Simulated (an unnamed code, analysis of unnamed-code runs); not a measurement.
# The vacancy V_C in MgB2C2 (Pnnm) at charge +2, part 2 of 2

How does the lattice of MgB2C2 (Pnnm) respond to V_C at charge +2, and which states lie at the filling edge? The model is a cell of 60 host atoms with 1 C taken out.

unnamed code; plane-wave PAW DFT, PBEsol; relaxation and single points of a defect supercell at fixed charge in a uniform background.

So far: Set-up; Relaxing the atoms, PBEsol.

## (3) Levels and charges at this geometry

Level of this step: plane-wave PAW DFT, PBEsol; single point of a charged defect supercell on the structure relaxed with PBEsol; PAW set soft_1 (unnamed code).

This run also reports how far each state near the gap is spread.

Contents of qp2.point/input.yaml:

```yaml
crystal:
  checkpoint: "../qp2.relax_smeared.run"
  host: checkpoint
total_charge: 2
basis:
  ecutwfc: 420
  xc_grid: 2
hamiltonian:
  xc: pbesol
  pseudopotentials: { kind: paw, paw: { folder: soft_1 }, xc_functional: pbe }
kpoints:
  mp_grid: { grid: [1, 1, 1] }
scf:
  occupations: { method: fermi_dirac, width: 0.01 }
  max_iter: 60
output:
  forces: true
  eigenvalues: true
  charged_corrections:
    epsilon: [10.49, 6.47, 9.36]
    static_epsilon: [15.97, 10.3, 13.23]
    defect_position: [0.502565, 0.718251, 0.5]
  eigenstates: { localisation: true }
  populations: true
checkpoint:
  read: "../qp2.relax_smeared.run"
  write: "../qp2.point.run"
  compress: false
  write_wavefunctions: false
  write_every: 100000
```

On the command line:

```console
$ dft run input.yaml --threads 4 --pin off --max-ram 7536MiB --backend cpu --events-out ev --progress --plain --runs-dir out
```

Numbers of over 12 decimals in the logs are rounded to 6 here.

What it wrote:

```text
[...]
Warning: at least one further symmetry operation maps every atom of the structure, as the run holds it, onto an atom to within 2.36e-5 (fractional), and is not used: no operation is sought that the atoms, as the run holds them, miss by more than 2.00e-5, [...]
crystal.checkpoint: the structure is that of <dir>, a `relax` run, at its step 10: its result, under pbesol at a charge of 2 e; 59 atoms read, 0 with a starting moment; crystal.structure_sha256 for this input is
[...]
Crystal: 59 atoms, lattice volume = 549.435 Å³
Basis set: ecut = 420 eV, 10723 PW (Γ), exchange–correlation on 120×120×120 points (8 copies of the dense FFT grid, shifted against one another)
Bands: 200, of which v1, the nominal top of the filled ones, is band 141 counted from 1 (140 counted from 0)
Symmetry: 1 space group operations
[...]
k-points: 1
[...]
SCF iter   1: F=—  HF=-32305.271735 eV  |F-HF|=—  |Δ(HF+E_count)|=         —  Δρ=2.97e-6  dr2=4.17e-8  ethr=4.68e-11  ⟨swp⟩=5.0  Hψ=480  notcnv=0
[...]
SCF iter   2: F=-32305.271735 eV  HF=-32305.271735 eV  |F-HF|=3.17e-9  |Δ(HF+E_count)|=   5.20e-9  Δρ=1.73e-6  dr2=1.27e-8  ethr=1.48e-11  ⟨swp⟩=3.0  Hψ=474  notcnv=0
SCF 1 converged in 2 iterations: F = -32305.271735 eV  dr2 = 1.27e-8
[...]
SCF converged after 2 iterations
Free energy (F): -32305.271735 eV
[...]
Internal energy: -32305.271735 eV  (E = F + TS)
E sigma→0 (E₀):  -32305.271735 eV
Fermi energy:    8.218096 eV
[...]
--- Forces (eV/Å), atoms counted from 1 ---
  atom   1  Mg     0.00045175    -0.00021243    -0.00020481
  atom   2  Mg     0.00008344    -0.00091276     0.00022402
  [... 19 atoms left out ...]
  atom  22  Mg    -0.00167718     0.00007209    -0.00020771
  [... 1 atom left out ...]
  atom  24  Mg     0.00084331     0.00029676     0.00316034
  [... 3 atoms left out ...]
  atom  28  B     -0.00253438    -0.00123168    -0.00007963
  atom  29  B     -0.00065805    -0.00058057    -0.00044970
  [... 8 atoms left out ...]
  atom  38  C      0.00100450    -0.00201801    -0.00040541
  atom  39  C     -0.00014883    -0.00092706     0.00043970
  [... 3 atoms left out ...]
  atom  43  Mg     0.00015807     0.00016504    -0.00313709
  [... 4 atoms left out ...]
  atom  48  B     -0.00094658    -0.00115477     0.00029661
  [... 9 atoms left out ...]
  atom  58  C      0.00162448    -0.00050580     0.00046277
  atom  59  C     -0.00023678     0.00088467    -0.00119128
  max |Σ_I F_I| component: 8.16e-5 eV/Å
[...]
F Makov-Payne    = n/a  (the rows are of the electrons' constant alone; dft place-levels tells what screens the charge)
[...]
--- Band table (eV) ---
[...]
--- Löwdin populations: 59 sites ---
  site symbol       q [e]
     0     Mg      8.3104
     1     Mg      8.3124
  [... 19 atoms left out ...]
    21     Mg      8.3512
  [... 1 atom left out ...]
    23     Mg      8.3380
  [... 3 atoms left out ...]
    27      B      3.2511
    28      B      3.1713
  [... 8 atoms left out ...]
    37      C      4.5681
    38      C      4.5449
  [... 3 atoms left out ...]
    42     Mg      8.3380
  [... 4 atoms left out ...]
    47      B      3.1713
  [... 9 atoms left out ...]
    57      C      4.5681
    58      C      4.5448
  spilling = 0.005005 (of n_electrons = 282.000000)
```

It took 1.8 s on 4 threads of Arm Neoverse V2, shared host; peak memory 0.64 GiB; 5.9 s of CPU time.

States next to the filling edge at the first k-point, on the run's own zero (eigenstates.tsv). The participation number counts the atoms that a state is spread over, of 59; bands count from 0.

```tsv
spin	band	energy (eV)	occupation	participation	largest share on	share
both	135	6.678	2.00	32.4	C20	0.07
both	136	6.763	2.00	19.2	C39	0.08
both	137	6.865	2.00	19.8	C16	0.08
both	138	7.053	2.00	27.7	C34	0.10
both	139	7.507	2.00	23.2	C16	0.05
both	140	7.528	2.00	42.8	C17	0.04
both	141	8.907	0.00	26.9	B28	0.11
both	142	9.362	0.00	31.1	B29	0.06
both	143	9.365	0.00	35.2	B28	0.07
both	144	9.582	0.00	24.8	B9	0.13
both	145	10.419	0.00	29.3	B6	0.06
```

Under PBEsol at the zone centre alone, the highest filled state is spread over 43 of 59 atoms, and the lowest empty one, 1.38 eV above it, is spread over 27 of 59 atoms.

Valence electrons by atom (Löwdin), nearest atoms first, with the excess over far atoms of the same element, which can also hold differences between inequivalent host sites (the log counts sites from 0):

```tsv
atom	distance from the centre (Å)	electrons	excess
B28	1.71	3.251	0.127
B29	1.77	3.171	0.047
B48	1.77	3.171	0.047
Mg24	2.34	8.338	0.027
Mg43	2.34	8.338	0.027
Mg22	2.37	8.351	0.041
C38	2.69	4.568	-0.020
C58	2.69	4.568	-0.020
```

From the caveats of place-levels on the PBEsol run of this state at the zone centre alone, each cut to its opening words:

- charge +2: it parts from the run at its places by a charge that spreads by about 2.2 Å along one vector (1.3 Å or more is wide), by its potential at epsilon [10.49, 6.47, [...]
- charge +2: its only k-point is the zone centre, where a defect's energies can be off by tenths of an eV or more
- charge +2: its displacements don't fall off away from the defect: farther atoms stand 0.03 Å off the host's places

## (4) Summary of results

| Quantity | Value |
| --- | --- |
| charge | +2 |
| total moment | none, the run has no spin polarisation |
| energy gained in the first finished relaxation of this state as set up | 3.06 eV, from the randomly displaced start |
| largest displacement from the ideal sites | 0.19 Å |
| atoms nearest to the centre | B 1.71, B 1.77, B 1.77, Mg 2.34, Mg 2.34, Mg 2.37 Å |
| highest filled state at the first k-point | spread over 43 of 59 atoms |
| lowest empty state at the first k-point | 1.38 eV above it, spread over 27 of 59 atoms |

**Reading.** At charge +2 the cell relaxes by 3.06 eV from its start (a figure that depends in part on that start) in its first finished relaxation; after the last one (PBEsol) atoms stand up to 0.19 Å from the ideal sites; at the first k-point the highest filled state is spread over 43 of 59 atoms and the lowest empty one lies 1.38 eV above it. place-levels (PBEsol) holds charge +2 at 0 μB, and puts (+2/+1) at 0.29 eV above the valence top, with a gap of 1.25 eV. The energy fell by 3.063 eV from the randomly displaced start; against the sites as typed, B29 ends farthest off, by 0.19 Å. Against a neutral run at the same places, place-levels reads the difference in charge as wide (2.23 Å where it is widest against the cell, wide from 1.34 Å); the carrier so read can be that of either run. What this leaves open: sampling at the zone centre alone can move energies of charged and open-shell states by tenths of an eV or more in cells of this size; the images are only 8.3 Å apart; PBEsol makes the gap too small and tends to spread out bound carriers.

[Logs are printed without paths, hosts, clocks, repeated set-up lines and the standing remarks that a program may print on its own settings, such as how far it seeks lower states.]

[Hosts, paths, dates, database ids (printed as entryN), source tags and the programs' standing remarks are cut or masked in the printed files.]

[A defect's name tells the site on which it was built; relaxed atoms can leave that site.]

[For some hosts the program warned that the k-mesh of the response run may be too coarse for force constants and the static dielectric constant; such warnings are not shown here.]
